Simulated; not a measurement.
# KFeF3: which magnetic order is lowest

Does KFeF3 prefer parallel or opposed moments?

Calculated with an electronic-structure code; PBE with U = 4.5 eV on Fe d; plane-wave spin-polarised DFT, collinear, PAW, self-consistent single point; PAW set soft_1.

Most raw output is cut from this account.

**1. Starting point**

Symmetry: Pm-3m, No. 221, cubic system. The conventional cell has a = 4.120 Å, b = 4.120 Å, c = 4.120 Å, α = 90.00°, β = 90.00°, γ = 90.00°. Nearest to K lie 12 F at 2.91 Å. Fe has 6 F at 2.06 Å nearest. F has 2 Fe at 2.06 Å and 4 K at 2.91 Å nearest. Farther neighbours and most contacts between anions are not listed.

**2. Start 1: ferro +**

The first start has every moment pointing the same way.

Contents of input.yaml:

```yaml
crystal:
  lattice:
    - [4.1198, 0.0, 0.0]
    - [0.0, 4.1198, 0.0]
    - [0.0, 0.0, 4.1198]
  atoms:
    - { symbol: K, position: [0.5, 0.5, 0.5] }
    - { symbol: Fe, position: [0.0, 0.0, 0.0], spin: 4.0 }
    - { symbol: F, position: [0.5, 0.0, 0.0] }
    - { symbol: F, position: [0.0, 0.5, 0.0] }
    - { symbol: F, position: [0.0, 0.0, 0.5] }
magnetization:
  spin_polarized: true
kpoints:
  mp_grid: { grid: [6, 6, 6] }
hamiltonian:
  xc: pbe
  hubbard:
    sites: [{ species: Fe, l: d, u_eff: 4.5 }]
    projectors: ortho-atomic
  pseudopotentials: { kind: paw, paw: { folder: soft_1 } }
scf:
  occupations: { method: fermi_dirac, width: 0.05 }
checkpoint:
  write: ground.run
  compress: false
  write_wavefunctions: false
  write_every: 100000
```

Run with:

```console
dft run input.yaml --threads 4 --pin off --max-ram 8192MiB --backend cpu --events-out ev --progress --plain --runs-dir out
```

The job ended after 16 s (4 threads of AMD EPYC 9R45 (Zen 5), shared host; peak memory 1.1 GiB).

Site moment by atom:

| atom | site moment (μB) |
| --- | --- |
| K1 | 0.00 |
| Fe2 | 3.46 |
| F3 | 0.06 |
| F4 | 0.05 |
| F5 | 0.06 |

The run ends ferromagnetic, with moments up to 3.46 μB.

**3. Start 2: antiferro q=(1/2,1/2,1/2) +−**

Wavevectors q are in fractions of the reciprocal vectors of the first cell as typed.

Opposed moments come next; the k mesh has the same density, so that energies compare.

To compare like with like, the orbital state of the lowest run so far is carried over.

The cell is doubled to 10 atoms to hold this order.

Contents of input.yaml:

```yaml
crystal:
  lattice:
    - [8.2396, 0.0, 0.0]
    - [4.1198, 4.1198, 0.0]
    - [4.1198, 0.0, 4.1198]
  atoms:
    - { symbol: K, position: [0.75, 0.5, 0.5] }
    - { symbol: K, position: [0.25, 0.5, 0.5] }
    - { symbol: Fe, position: [0.0, 0.0, 0.0], spin: 4.0 }
    - { symbol: Fe, position: [0.5, 0.0, 0.0], spin: -4.0 }
    - { symbol: F, position: [0.25, 0.0, 0.0] }
    - { symbol: F, position: [0.75, 0.0, 0.0] }
    - { symbol: F, position: [0.75, 0.5, 0.0] }
    - { symbol: F, position: [0.25, 0.5, 0.0] }
    - { symbol: F, position: [0.75, 0.0, 0.5] }
    - { symbol: F, position: [0.25, 0.0, 0.5] }
magnetization:
  spin_polarized: true
kpoints:
  mp_grid: { grid: [3, 6, 6] }
hamiltonian:
  xc: pbe
  hubbard:
    occupation_matrices:
      a1_more:
        matrix:
          - [0.996, 0.0, 0.0, 0.0, 0.0]
          - [0.0, 0.998, 0.0, 0.0, 0.0]
          - [0.0, 0.0, 0.998, 0.0, 0.0]
          - [0.0, 0.0, 0.0, 0.996, 0.0]
          - [0.0, 0.0, 0.0, 0.0, 0.998]
      a1_less:
        matrix:
          - [0.0837, 0.0022, 0.0, -0.0025, 0.0]
          - [0.0022, 0.0296, 0.0, 0.0039, 0.0]
          - [0.0, 0.0, 0.5132, 0.0, -0.4824]
          - [-0.0025, 0.0039, 0.0, 0.0808, 0.0]
          - [0.0, 0.0, -0.4824, 0.0, 0.5132]
    sites:
      - { site: 2, l: d, u_eff: 4.5, starting_ns: [{ spin: up, occupation_matrix: a1_more }, { spin: down, occupation_matrix: a1_less }] }
      - { site: 3, l: d, u_eff: 4.5, starting_ns: [{ spin: up, occupation_matrix: a1_less }, { spin: down, occupation_matrix: a1_more }] }
    projectors: ortho-atomic
  pseudopotentials: { kind: paw, paw: { folder: soft_1 } }
scf:
  occupations: { method: fermi_dirac, width: 0.05 }
  lower_state_search: "off"
checkpoint:
  write: ground.run
  compress: false
  write_wavefunctions: false
  write_every: 100000
```

The job ended after 2.1 s (4 threads; peak memory 0.93 GiB; 7.6 s of CPU time).

Site moment by atom:

```csv
atom,site moment (μB)
K1,0.00
K2,0.00
Fe3,3.44
Fe4,-3.44
F5,0.00
F6,0.00
F7,0.00
F8,0.00
F9,0.00
F10,0.00
```

The run ends antiferromagnetic, with moments up to 3.44 μB, 8.65 meV an atom below the first run in free energy.

**4. Start 3: antiferro q=(0,1/2,1/2) +−**

A self-consistent run from these starting moments shows which magnetic state they lead to.

The shells start from the occupation matrices of the lowest run so far, in the hope that the orders share one orbital state.

This order needs a doubled cell of 10 atoms.

This run holds the same structure in another cell (a 8.240 → 4.120 Å, b 5.826 → 8.240 Å, α 60.0 → 45.0°, β 45.0 → 90.0°, γ 45.0 → 90.0°).

Contents of input.yaml:

```yaml
crystal:
  lattice:
    - [4.1198, 0.0, 0.0]
    - [0.0, 8.2396, 0.0]
    - [0.0, 4.1198, 4.1198]
  atoms:
    - { symbol: K, position: [0.5, 0.0, 0.5] }
    - { symbol: K, position: [0.5, 0.5, 0.5] }
    - { symbol: Fe, position: [0.0, 0.0, 0.0], spin: 4.0 }
    - { symbol: Fe, position: [0.0, 0.5, 0.0], spin: -4.0 }
    - { symbol: F, position: [0.5, 0.0, 0.0] }
    - { symbol: F, position: [0.5, 0.5, 0.0] }
    - { symbol: F, position: [0.0, 0.25, 0.0] }
    - { symbol: F, position: [0.0, 0.75, 0.0] }
    - { symbol: F, position: [0.0, 0.75, 0.5] }
    - { symbol: F, position: [0.0, 0.25, 0.5] }
magnetization:
  spin_polarized: true
kpoints:
  mp_grid: { grid: [6, 3, 6] }
hamiltonian:
  xc: pbe
  hubbard:
    occupation_matrices:
      a1_more:
        matrix:
          - [0.9945, 0.0, 0.0, 0.0, 0.0]
          - [0.0, 0.998, 0.0, 0.0, 0.0]
          - [0.0, 0.0, 0.998, 0.0, 0.0]
          - [0.0, 0.0, 0.0, 0.9945, 0.0]
          - [0.0, 0.0, 0.0, 0.0, 0.998]
      a1_less:
        matrix:
          - [0.0922, 0.0027, 0.0, -0.003, 0.0]
          - [0.0027, 0.0303, 0.0, 0.0046, 0.0]
          - [0.0, 0.0, 0.5133, 0.0, -0.4824]
          - [-0.003, 0.0046, 0.0, 0.0887, 0.0]
          - [0.0, 0.0, -0.4824, 0.0, 0.5133]
    sites:
      - { site: 2, l: d, u_eff: 4.5, starting_ns: [{ spin: up, occupation_matrix: a1_more }, { spin: down, occupation_matrix: a1_less }] }
      - { site: 3, l: d, u_eff: 4.5, starting_ns: [{ spin: up, occupation_matrix: a1_less }, { spin: down, occupation_matrix: a1_more }] }
    projectors: ortho-atomic
  pseudopotentials: { kind: paw, paw: { folder: soft_1 } }
scf:
  occupations: { method: fermi_dirac, width: 0.05 }
  lower_state_search: "off"
checkpoint:
  write: ground.run
  compress: false
  write_wavefunctions: false
  write_every: 100000
```

It took 3.6 s on 4 threads; peak memory 0.91 GiB; 14 s of CPU time.

Site moment by atom:

```csv
atom,site moment (μB)
K1,0.00
K2,0.00
Fe3,3.45
Fe4,-3.45
F5,0.05
F6,-0.05
F7,0.00
F8,0.00
F9,0.00
F10,0.00
```

The run ends antiferromagnetic, with moments up to 3.45 μB, 5.97 meV an atom below the first run in free energy.

**5. Run 4 (antiferro q=(0,0,1/2) +−)**

The density is converged from the given moments; the state reached depends on that start.

The shells start from the occupation matrices of the lowest run so far, in the hope that the orders share one orbital state.

The cell is doubled to 10 atoms to hold this order.

This run holds the same structure in another cell (b 8.240 → 4.120 Å, c 5.826 → 8.240 Å, α 45.0 → 90.0°).

input.yaml, the sections that differ from step 4:

```yaml
crystal:
  lattice:
    - [4.1198, 0.0, 0.0]
    - [0.0, 4.1198, 0.0]
    - [0.0, 0.0, 8.2396]
  atoms:
    - { symbol: K, position: [0.5, 0.5, 0.25] }
    - { symbol: K, position: [0.5, 0.5, 0.75] }
    - { symbol: Fe, position: [0.0, 0.0, 0.0], spin: 4.0 }
    - { symbol: Fe, position: [0.0, 0.0, 0.5], spin: -4.0 }
    - { symbol: F, position: [0.5, 0.0, 0.0] }
    - { symbol: F, position: [0.5, 0.0, 0.5] }
    - { symbol: F, position: [0.0, 0.5, 0.0] }
    - { symbol: F, position: [0.0, 0.5, 0.5] }
    - { symbol: F, position: [0.0, 0.0, 0.25] }
    - { symbol: F, position: [0.0, 0.0, 0.75] }
kpoints:
  mp_grid: { grid: [6, 6, 3] }
# magnetization, hamiltonian, scf, checkpoint: as in step 4
```

Run time: 3.8 s. Hardware: 4 threads; peak memory 0.9 GiB.

The run ends antiferromagnetic, with moments up to 3.45 μB, 3.03 meV an atom below the first run in free energy.

**6. Run 5 (ferro +)**

The same order again, its shells started from the orbital state of the lowest run.

Contents of input.yaml:

```yaml
crystal:
  lattice:
    - [4.1198, 0.0, 0.0]
    - [0.0, 4.1198, 0.0]
    - [0.0, 0.0, 4.1198]
  atoms:
    - { symbol: K, position: [0.5, 0.5, 0.5] }
    - { symbol: Fe, position: [0.0, 0.0, 0.0], spin: 4.0 }
    - { symbol: F, position: [0.5, 0.0, 0.0] }
    - { symbol: F, position: [0.0, 0.5, 0.0] }
    - { symbol: F, position: [0.0, 0.0, 0.5] }
magnetization:
  spin_polarized: true
kpoints:
  mp_grid: { grid: [6, 6, 6] }
hamiltonian:
  xc: pbe
  hubbard:
    occupation_matrices:
      a1_more:
        matrix:
          - [0.9945, 0.0, 0.0, 0.0, 0.0]
          - [0.0, 0.998, 0.0, 0.0, 0.0]
          - [0.0, 0.0, 0.998, 0.0, 0.0]
          - [0.0, 0.0, 0.0, 0.9945, 0.0]
          - [0.0, 0.0, 0.0, 0.0, 0.998]
      a1_less:
        matrix:
          - [0.0922, 0.0027, 0.0, -0.003, 0.0]
          - [0.0027, 0.0303, 0.0, 0.0046, 0.0]
          - [0.0, 0.0, 0.5133, 0.0, -0.4824]
          - [-0.003, 0.0046, 0.0, 0.0887, 0.0]
          - [0.0, 0.0, -0.4824, 0.0, 0.5133]
    sites:
      - { site: 1, l: d, u_eff: 4.5, starting_ns: [{ spin: up, occupation_matrix: a1_more }, { spin: down, occupation_matrix: a1_less }] }
    projectors: ortho-atomic
  pseudopotentials: { kind: paw, paw: { folder: soft_1 } }
scf:
  occupations: { method: fermi_dirac, width: 0.05 }
  lower_state_search: "off"
checkpoint:
  write: ground.run
  compress: false
  write_wavefunctions: false
  write_every: 100000
```

Run time: 2.2 s. Hardware: 4 threads; peak memory 0.61 GiB.

The run ends ferromagnetic, with moments up to 3.46 μB.

It ends on the same state as the earlier run of this order.

**7. Energies of the orders**

Lowest of the starts tried; no proof of the ground state. Ranking, by row:

```csv
typed order,final state,order kept,energy over the lowest (meV an atom),energy (meV a magnetic atom),largest moment (μB),net moment (μB a cell),atoms
"antiferro q=(1/2,1/2,1/2) +-",antiferromagnetic,yes,0,0,3.439,0,10
"antiferro q=(0,1/2,1/2) +-",antiferromagnetic,yes,2.682,13.41,3.447,0,10
"antiferro q=(0,0,1/2) +-",antiferromagnetic,yes,5.619,28.09,3.455,0,10
ferro +,ferromagnetic,yes,8.649,43.24,3.464,4,5
```

**8. Do the couplings give these energies?**

Couplings from a run on the lowest state (constrained moments), the nearest shells, then any above a tenth of the largest J:

| pair | distance (Å) | mean J (meV) | range within the shell (meV) |
| --- | --- | --- | --- |
| Fe–Fe | 4.12 | -3.59 | 0.089 |
| Fe–Fe | 5.83 | -0.0344 | 0.010 |
| Fe–Fe | 7.14 | -0.00121 | 0 |
| Fe–Fe | 8.24 | 0.0254 | 0 |
| Fe–Fe | 9.21 | 1.8e-4 | 0 |

With E = −Σ J e·e over ordered pairs, summed pair by pair out to 10.09 Å, the orders cost (meV a magnetic atom):

```
                 typed order  self-consistent  from the couplings
antiferro q=(1/2,1/2,1/2) +-              0.0                 0.0
  antiferro q=(0,1/2,1/2) +-             13.4                13.9
    antiferro q=(0,0,1/2) +-             28.1                28.0
                     ferro +             43.2                43.1
```

**9. Outcome**

```json
{
 "lowest state found": "antiferromagnetic (typed antiferro q=(1/2,1/2,1/2) +−)",
 "largest site moment in that state": "3.44 μB",
 "net moment a cell in that state": "0 μB",
 "next state": "antiferromagnetic, 13.4 meV a magnetic atom higher"
}
```

Of the runs that finished, the antiferromagnetic state from the start «antiferro q=(1/2,1/2,1/2) +−» lies lowest, with moments up to 3.44 μB, 13 meV a magnetic atom below the next, another antiferromagnetic state. The moments on Fe change by no more than 1 % between the orders, so they keep their size. The couplings rank the orders as the self-consistent runs do; the largest miss is 0.533 meV, on an order at 13.4 meV.

**Limits.** Only 4 distinct collinear end states were compared; further patterns, canted and longer-period orders are not in the ranking. The cell is a database entry; whether it is the phase that this substance takes at low temperature was not checked, so the results belong to this structure alone. The program's own search for lower states was off in the run that this rests on.

[Logs and program files are shortened in this print: banners, set-up blocks, solver, clock and traceback lines can be left out without a mark of their own.]

[Logs are printed without paths, hosts, clocks, repeated set-up lines and the standing remarks that a program may print on its own settings, such as how far it seeks lower states.]

[Hosts, paths, dates, database ids (printed as entryN), source tags and the programs' standing remarks are cut or masked in the printed files.]

[Where a cell is said to come from a database of computed structures, the database is the Materials Project.]
